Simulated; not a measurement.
# V_F-V_Mg in MgF2 (P4_2/mnm), charge +1, part 2 of 2

One charge state (+1) of a complex in MgF2 (P4_2/mnm), run in a cell of 72 host atoms with 1 F and 1 Mg taken out.

Plane-wave PAW DFT, PBEsol; relaxation and single points of a defect supercell at fixed charge in a uniform background.

So far: Set-up; Relaxing the atoms, PBEsol.

### 3. Levels and charges at this geometry

Level of this step: plane-wave PAW DFT, PBEsol; single point of a charged defect supercell on the structure relaxed with PBEsol; PAW set soft_1.

Defect states can disperse in a cell of this size, so the energy is taken again at a 2×2×2 shifted mesh, on the relaxed structure. This run also reports how far each state near the gap is spread.

The sampling is now a 2×2×2 shifted mesh.

File qp1.point/input.yaml:

```yaml
crystal:
  checkpoint: "../qp1.relax.run"
  host: checkpoint
total_charge: 1
basis:
  ecutwfc: 420
  xc_grid: 2
hamiltonian:
  xc: pbesol
  pseudopotentials: { kind: paw, paw: { folder: soft_1 }, xc_functional: pbe }
kpoints:
  mp_grid: { grid: [2, 2, 2], shift: [0.5, 0.5, 0.5] }
scf:
  occupations: { method: fermi_dirac, width: 0.01 }
  max_iter: 100
output:
  forces: true
  eigenvalues: true
  charged_corrections:
    epsilon: [2.03, 2.03, 2.06]
    static_epsilon: [5.73, 5.73, 4.84]
    defect_position: [0.325866, 0.674134, 0.5]
  eigenstates: { localisation: true }
  populations: true
checkpoint:
  read: "../qp1.relax.run"
  write: "../qp1.point.run"
  compress: false
  write_wavefunctions: false
  write_every: 100000
```

Launch:

```
dft run input.yaml --threads 8 --pin off --max-ram 15073MiB --backend cpu --events-out ev --progress --plain --runs-dir out
```

Numbers of over 12 decimals in the logs are rounded to 6 here.

The log of the run:

```text
[...]
crystal.checkpoint: the structure is that of <dir>, a `relax` run, at its step 5: its result, under pbesol at a charge of 1 e; 70 atoms read, 0 with a starting moment; crystal.structure_sha256 for this input is
[...]
Crystal: 70 atoms, lattice volume = 791.292 Å³
Basis set: ecut = 420 eV, 15483 PW (Γ), exchange–correlation on 128×128×128 points (8 copies of the dense FFT grid, shifted against one another)
Bands: 349, of which v1, the nominal top of the filled ones, is band 279 counted from 1 (278 counted from 0)
Symmetry: 1 space group operations
[...]
k-points: 4 of 8 (time reversal used)
[...]
Stability of the state it starts from, as read at its close in the unpolarized treatment: not read negative (Ritz values of 1 − χ₀K, real part plus size of imaginary part, from 1.1 to 1.3, by its mixing steps under no symmetry)
[...]
iter 1 solved again at ethr=8.25e-5 eV; its pass at ethr=3.10e-3 eV (dr2=4.60e-1 eV) is discarded
[...]
SCF iter  22: F=-81709.421293 eV  HF=-81709.421294 eV  |F-HF|=3.65e-8  |Δ(HF+E_count)|=   1.58e-8  Δρ=3.51e-6  dr2=7.20e-8  ethr=1.79e-11  ⟨swp⟩=2.0  Hψ=3556  notcnv=0
SCF 1 converged in 22 iterations: F = -81709.421293 eV  dr2 = 7.20e-8
[...]
SCF converged after 22 iterations
Free energy (F): -81709.421293 eV
[...]
Internal energy: -81709.408205 eV  (E = F + TS)
E sigma→0 (E₀):  -81709.414749 eV
Entropy (-TS):   -0.013089 eV (-0.187 meV/atom)
Fermi energy:    1.723619 eV
[...]
--- Forces (eV/Å), atoms counted from 1 ---
  atom   1  Mg     0.00780628    -0.00654451     0.00905025
  atom   2  Mg     0.01001923    -0.00725237     0.00331453
  [... 16 atoms left out ...]
  atom  19  Mg     0.00145312     0.00109979    -0.01662091
  [... 2 atoms left out ...]
  atom  22  F     -0.00598522    -0.00676050    -0.00238315
  [... 3 atoms left out ...]
  atom  26  F     -0.00753265     0.00781203     0.01303399
  atom  27  F      0.02704827    -0.03549027     0.00202511
  atom  28  F     -0.02465613     0.03214645    -0.00616513
  atom  29  Mg     0.00246930     0.00128052     0.01039200
  [... 1 atom left out ...]
  atom  31  F      0.02754984    -0.02273079    -0.00572233
  [... 1 atom left out ...]
  atom  33  F     -0.01111736     0.00589968    -0.01140902
  [... 26 atoms left out ...]
  atom  60  Mg     0.00503087     0.00184540     0.00751926
  [... 5 atoms left out ...]
  atom  66  Mg    -0.00811397    -0.00691464    -0.00759587
  [... 4 atoms left out ...]
  max |Σ_I F_I| component: 4.21e-5 eV/Å
[...]
F Makov-Payne    = n/a  (the rows are of the electrons' constant alone; dft place-levels tells what screens the charge)
[...]
--- Band table (eV) ---
[...]
[... further k-points left out ...]
--- Löwdin populations: 70 sites ---
  site symbol       q [e]
     0     Mg      8.3417
     1     Mg      8.3408
  [... 16 atoms left out ...]
    18     Mg      8.3354
  [... 2 atoms left out ...]
    21      F      7.7525
  [... 3 atoms left out ...]
    25      F      7.6270
    26      F      7.6276
    27      F      7.5987
    28     Mg      8.3354
  [... 1 atom left out ...]
    30      F      7.6274
  [... 1 atom left out ...]
    32      F      7.6267
  [... 26 atoms left out ...]
    59     Mg      8.3234
  [... 5 atoms left out ...]
    65     Mg      8.3234
  [... 4 atoms left out ...]
  spilling = 0.004095 (of n_electrons = 558.000000)
```

Wall time 62 s (8 threads of Arm Neoverse V2, shared host); peak memory 5 GiB; 8 min of CPU time.

The column dr2 measures how far the density is from self-consistency, as an energy; F and HF (Harris–Foulkes) agree once it is small.

Under PBEsol at a 2×2×2 shifted mesh the largest force component on this structure is 0.04 eV/Å.

From eigenstates.tsv, first k-point; energies on the run's zero. The participation number counts the atoms that a state is spread over, of 70; bands count from 0.

| spin | band | energy (eV) | occupation | participation | largest share on | share |
| --- | --- | --- | --- | --- | --- | --- |
| both | 273 | 1.539 | 2.00 | 15.7 | F26 | 0.15 |
| both | 274 | 1.569 | 2.00 | 12.6 | F27 | 0.16 |
| both | 275 | 1.607 | 2.00 | 9.7 | F31 | 0.18 |
| both | 276 | 1.639 | 2.00 | 12.3 | F31 | 0.14 |
| both | 277 | 1.683 | 1.96 | 7.7 | F28 | 0.25 |
| both | 278 | 1.700 | 1.83 | 7.9 | F26 | 0.20 |
| both | 279 | 1.743 | 0.26 | 16.7 | F28 | 0.14 |
| both | 280 | 9.050 | 0.00 | 29.4 | Mg60 | 0.09 |
| both | 281 | 9.960 | 0.00 | 38.9 | Mg60 | 0.08 |
| both | 282 | 10.587 | 0.00 | 55.7 | F22 | 0.03 |
| both | 283 | 10.677 | 0.00 | 57.8 | F16 | 0.03 |

Valence electrons by atom (Löwdin), nearest atoms first, with the excess over far atoms of the same element, which can also hold differences between inequivalent host sites (the log counts sites from 0):

```csv
atom,distance from the centre (Å),electrons,excess
F26,2.36,7.627,-0.133
F33,2.36,7.627,-0.133
F27,2.38,7.628,-0.132
F31,2.38,7.627,-0.132
Mg60,2.94,8.323,-0.018
Mg66,2.94,8.323,-0.018
F28,2.99,7.599,-0.161
Mg19,3.18,8.335,-0.006
```

From the caveats of place-levels on the PBEsol run of this state at a 2×2×2 shifted mesh, each cut to its opening words:

- charge +1: it parts from the run at its places by a charge that spreads by about 2.1 Å along one vector (1.6 Å or more is wide), by the spins about the atoms, where the [...]
- charge +1: its displacements don't fall off away from the defect: farther atoms stand 0.039 Å off the host's places

### 4. What came out

| Property | Result |
| --- | --- |
| charge | +1 |
| total moment | none, the run has no spin polarisation |
| energy over the lowest state of this charge, uncorrected | 0.15 eV |
| energy gained in the first finished relaxation of this state as set up | 1.51 eV, from the randomly displaced start |
| largest displacement from the ideal sites | 0.19 Å |
| atoms nearest to the centre | F 2.36, F 2.36, F 2.38, F 2.38, Mg 2.94, Mg 2.94, F 2.99 Å |
| states at the filling edge | filled in part |

What this shows: At charge +1 the cell relaxes by 1.51 eV from its start (a figure that depends in part on that start) in its first finished relaxation; after the last one (PBEsol) atoms stand up to 0.19 Å from the ideal sites. place-levels (PBEsol) holds charge +1 at 2 μB (lowest) and 0 μB (0.10 eV over the lowest), and puts (+1/0) at 0.00 eV (with band filling) above the valence top, with a gap of 6.89 eV. Another run of this charge, with another spin or start, lies 0.15 eV lower under PBEsol at a 2×2×2 shifted mesh, a margin that sampling or further relaxation can turn. The energy fell by 1.515 eV from the randomly displaced start; against the sites as typed, Mg66 ends farthest off, by 0.19 Å, once the mean shift is taken out. Under PBEsol at a 2×2×2 shifted mesh, some levels at the filling edge are filled in part, under a smearing of 0.01 eV. What this leaves open: PBEsol makes the gap too small and tends to spread out bound carriers.

[Logs are printed without paths, hosts, clocks, repeated set-up lines and the standing remarks that a program may print on its own settings, such as how far it seeks lower states.]

[Hosts, paths, dates, database ids (printed as entryN), source tags and the programs' standing remarks are cut or masked in the printed files.]

[A defect's name tells the site on which it was built; relaxed atoms can leave that site.]

[For some hosts the program warned that the k-mesh of the response run may be too coarse for force constants and the static dielectric constant; such warnings are not shown here.]
